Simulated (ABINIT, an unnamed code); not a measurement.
# KZnF3 (Pm-3m): G0W0 with ABINIT, start to end, part 3 of 3

Wanted: ground state, empty states, screening and self-energy for KZnF3 (Pm-3m).

ABINIT 10.8.3.22 (patched build); LDA and many-body steps on it, plane waves. Known limits of the many-body steps: not at the basis limit; d shell near the gap, gap tends to lie low; coarse k mesh.

So far. Step 4 (Empty states on the mesh, 2×2×2 mesh, 144 bands): On this mesh the gap is 3.736 eV. Step 5 (Screening, 2×2×2 mesh, 132 bands, screening to 176.9 eV): Local fields lower ε∞ by 6 %. On a Γ-centred mesh this coarse the value itself is usually too large, while a short band sum pulls it down.

## 6. Self-energy, 2×2×2 mesh, 132 bands, screening to 176.9 eV

The self-energy is evaluated for the states that the input lists, and the levels follow from it, in one-shot runs by the linearised quasiparticle equation.

This step: G0W0 on LDA, plane waves, norm-conserving pseudopotentials.

Input file run.abi:

```
acell 3*1.0 Angstrom
rprim 
  4.050000000000 0.000000000000 0.000000000000
  0.000000000000 4.050000000000 0.000000000000
  0.000000000000 0.000000000000 4.050000000000
ntypat 3
znucl 19 30 9
natom 5
typat 1 2 3 3 3
xred 
  0.000000000000 0.000000000000 0.000000000000
  0.500000000000 0.500000000000 0.500000000000
  0.500000000000 0.500000000000 0.000000000000
  0.000000000000 0.500000000000 0.500000000000
  0.500000000000 0.000000000000 0.500000000000
pp_dirpath "pseudos"
pseudos "K.upf, Zn.upf, F.upf"
ecut 36
ngkpt 2 2 2
nshiftk 1
shiftk 0 0 0
kptopt 1
chksymbreak 0
istwfk *1
occopt 1
irdwfk 1
optdriver 4
nband 132
gwcalctyp 0
ecutsigx 36
symsigma 1
nkptgw 2
kptgw 
  0.5000000000 0.5000000000 0.5000000000
  0.0000000000 0.0000000000 0.0000000000
bdgw 
  24 28
  23 28
ecuteps 6.5
irdscr 1
ppmodel 1
indata_prefix "in"
outdata_prefix "out"
tmpdata_prefix "tmp"
```

Launch:

```console
$ abinit run.abi > log
```

Numbers of over 12 decimals in the logs are rounded to 6 here.

The log of the run:

```text
.Version 10.8.3.22 of ABINIT. v10.8.2 released Aug 2026.

 Symmetries : space group Pm -3 m (#221); Bravais cP (primitive cubic)
[... echo of the input left out ...]
== DATASET  1 ==================================================================
-   mpi_nproc: 1, omp_nthreads: -1 (-1 if OMP is not activated)

--- !DatasetInfo
iteration_state: {dtset: 1, }
dimensions: {natom: 5, nkpt: 4, mband: 132, nsppol: 1, nspinor: 1, nspden: 1, mpw: 4680, }
cutoff_energies: {ecut:  36.0, pawecutdg:  -1.0, }
electrons: {nelect:   5.00000000E+01, charge:   0.00000000E+00, occopt:   1.00000000E+00, tsmear:   1.00000000E-02, }

 SIGMA: Calculation of the GW corrections

 Based on a program developped by R.W. Godby, V. Olevano, G. Onida, and L. Reining.
 Incorporated in ABINIT by V. Olevano, G.-M. Rignanese, and M. Torrent.
.Using double precision arithmetic ; gwpc =  8

[... cell and pseudopotentials left out ...]
--------------------------------------------------------------------------------

 ==== K-mesh for the wavefunctions ====
 Number of points in the irreducible wedge :     4
[... list of points left out ...]
 Together with 48 symmetry operations and time-reversal symmetry
 yields     8 points in the full Brillouin Zone.

 ==== Q-mesh for screening function ====
 Number of points in the irreducible wedge :     4
[... list of points left out ...]
 Together with 48 symmetry operations and time-reversal symmetry
 yields     8 points in the full Brillouin Zone.

 vcoul_init : cutoff-mode = AUXILIARY_FUNCTION
 q-points for optical limit:   1
     1)      0.000010    0.000020    0.000030
 setmesh: FFT mesh size selected  =    45x   45x   45
          total number of points  =        91125

 Number of electrons calculated from density =   50.0000; Expected =   50.0000
 average of density, n =  0.111534
 r_s =    1.2887
 omega_plasma =   32.2151 [eV]

 === KS Band Gaps ===
  >>>> For spin  1
   Minimum direct gap =   5.4333 [eV], located at k-point      :   0.0000  0.0000  0.0000
   Fundamental gap    =   3.7358 [eV], Top of valence bands at :   0.5000  0.5000  0.5000
                                       Bottom of conduction at :   0.0000  0.0000  0.0000
 SIGMA fundamental parameters:
 PLASMON POLE MODEL  1
 number of plane-waves for SigmaX                 4625
 number of plane-waves for SigmaC and W            365
 number of plane-waves for wavefunctions          4625
 number of bands                                   132
 number of independent spin polarizations            1
 number of spinorial components                      1
 number of k-points in IBZ                           4
 number of q-points in IBZ                           4
 number of symmetry operations                      48
 number of k-points in BZ                            8
 number of q-points in BZ                            8
 number of frequencies for dSigma/dE                 9
 frequency step for dSigma/dE [eV]                0.25
 number of omega for Sigma on real axis              0
 max omega for Sigma on real axis  [eV]           0.00
 zcut for avoiding poles [eV]                     0.10

 EPSILON^-1 parameters (SCR file):
 dimension of the eps^-1 matrix on file            365
 dimension of the eps^-1 matrix used               365
 number of plane-waves for wavefunctions          4625
 number of bands                                   132
 number of q-points in IBZ                           4
 number of frequencies                               2
 number of real frequencies                          1
 number of imag frequencies                          1

 matrix elements of self-energy operator (all in [eV])

 Perturbative Calculation

--- !SelfEnergy_ee
iteration_state: {dtset: 1, }
kpoint     : [   0.500,    0.500,    0.500, ]
spin       : 1
KS_gap     :    8.371
QP_gap     :   12.397
Delta_QP_KS:    4.026
data: !SigmaeeData |
     Band     E0 <VxcDFT>   SigX SigC(E0)      Z dSigC/dE  Sig(E)    E-E0       E
       24   1.578 -28.882 -36.326   5.420   0.822  -0.217 -30.545  -1.663  -0.085
       25   1.578 -28.882 -36.326   5.420   0.822  -0.217 -30.545  -1.663  -0.085
       26   9.949 -11.845  -5.795  -3.372   0.882  -0.134  -9.482   2.363  12.312
       27   9.949 -11.845  -5.795  -3.372   0.882  -0.134  -9.482   2.363  12.312
       28   9.949 -11.845  -5.795  -3.372   0.882  -0.134  -9.482   2.363  12.312

--- !SelfEnergy_ee
iteration_state: {dtset: 1, }
kpoint     : [   0.000,    0.000,    0.000, ]
spin       : 1
KS_gap     :    5.433
QP_gap     :    9.162
Delta_QP_KS:    3.728
data: !SigmaeeData |
     Band     E0 <VxcDFT>   SigX SigC(E0)      Z dSigC/dE  Sig(E)    E-E0       E
       23  -0.120 -22.302 -29.749   5.364   0.805  -0.242 -23.978  -1.676  -1.796
       24  -0.120 -22.302 -29.749   5.364   0.805  -0.242 -23.978  -1.676  -1.796
       25  -0.120 -22.302 -29.749   5.364   0.805  -0.242 -23.978  -1.676  -1.796
       26   5.314 -13.917  -8.336  -3.228   0.872  -0.147 -11.865   2.052   7.366
       27  10.205 -10.303  -4.442  -3.217   0.890  -0.123  -7.949   2.354  12.559
       28  10.205 -10.303  -4.442  -3.217   0.890  -0.123  -7.949   2.354  12.559

== END DATASET(S) ==============================================================
================================================================================

 -outvars: echo values of variables after computation  --------
           etotal      0.0000000000E+00
            nband         132
             nkpt           4
          spgroup         221
 [... the other variables as echoed above ...]

 Calculation completed.
```

This step gave:

```yaml
g0w0_gap_on_the_points_computed: 7.451 eV
starting_gap_on_the_mesh: 3.736 eV
k_of_the_valence_top: 0.5, 0.5, 0.5
k_of_the_conduction_bottom: 0, 0, 0
z_at_the_valence_top: 0.822
z_at_the_conduction_bottom: 0.872
least_direct_g0w0_gap_on_the_computed_points: 9.162 eV
```

The gap on the mesh goes from 3.74 eV to 7.45 eV, a correction of +3.72 eV.

Limits: finite bands, cutoff and mesh; d shell near the gap, gap tends to lie low; coarse k mesh. v1 is the top filled band, c1 the lowest empty one. The levels before and after the correction (eV, zero at the valence-band top of each column):

|  | conduction bottom | valence top |
| --- | --- | --- |
| Kohn-Sham | 3.74 | 0.00 |
| G0W0 | 7.45 | 0.00 |

|  | level | energy (eV) |
| --- | --- | --- |
| Kohn-Sham | (0.5 0.5 0.5) v2-v1 | 0.000 |
| Kohn-Sham | (0.5 0.5 0.5) c1-c3 | 8.371 |
| Kohn-Sham | Γ v3-v1 | -1.697 |
| Kohn-Sham | Γ c1 | 3.736 |
| Kohn-Sham | Γ c2-c3 | 8.627 |
| G0W0 | (0.5 0.5 0.5) v2-v1 | 0.000 |
| G0W0 | (0.5 0.5 0.5) c1-c3 | 12.397 |
| G0W0 | Γ v3-v1 | -1.711 |
| G0W0 | Γ c1 | 7.451 |
| G0W0 | Γ c2-c3 | 12.644 |

## 8. Results

| Quantity | Value |
| --- | --- |
| LDA gap | 3.74 eV, indirect |
| G0W0 gap on the mesh | 7.45 eV |
| GW settings | 2×2×2 mesh, 132 bands, screening to 176.9 eV, Godby-Needs plasmon pole |
| known limits | not at the basis limit; d shell near the gap, gap tends to lie low; coarse k mesh |

**Reading.** G0W0 moves the gap on the mesh from 3.74 eV to 7.45 eV (+3.72 eV), with Z of 0.82 and 0.87 at the edges. Local fields lower the RPA ε∞ on this mesh from 2.58 to 2.43; a Γ-centred mesh this coarse tends to raise both, most where the direct gap is narrow, while a short band sum lowers them. Only 2 of the mesh's irreducible points were corrected, so a valley elsewhere could overtake. Bands and cutoff are finite, so the gap is not at the basis limit. The miss can reach some tenths of an eV and take either sign; the mesh is an error of its own. In the G0W0 run levels were corrected at 2 k points alone, so a gap called «on the mesh» is the least over those, and an edge elsewhere would be missed. The 2×2×2 mesh is coarse for this cell, which bears on the long-range parts of exchange and screening. This is the ideal cubic cell; many perovskites, halides above all, are cubic only on average, and local tilts or off-centring can widen the gap. A d shell, filled or nearly so, lies near the gap. One-shot GW converges very slowly in bands there, not always from below, and on a semilocal start the gap tends to come out low; starts rich in exact exchange can overshoot instead.

[Paths, hosts, dates, memory and timing lines, banners, echoed tables and standing remarks are left out of the program output.]

[Logs are printed without paths, hosts, clocks, repeated set-up lines and the standing remarks that a program may print on its own settings, such as how far it seeks lower states.]

[Runs of the session that timed out or met a known fault of the program may be left out.]

[Hosts, paths, dates, database ids (printed as entryN), source tags and the programs' standing remarks are cut or masked in the printed files.]

[G0W0 gaps are taken among the corrected bands and points alone; a level outside them can change the order at an edge.]

[Where the unnamed code stands beside ABINIT at settings called matched, ABINIT's density can come from a denser mesh and the files from another edition; pairs whose starting gaps differed by over 0.03 eV were left out, so agreement reads better than it is.]
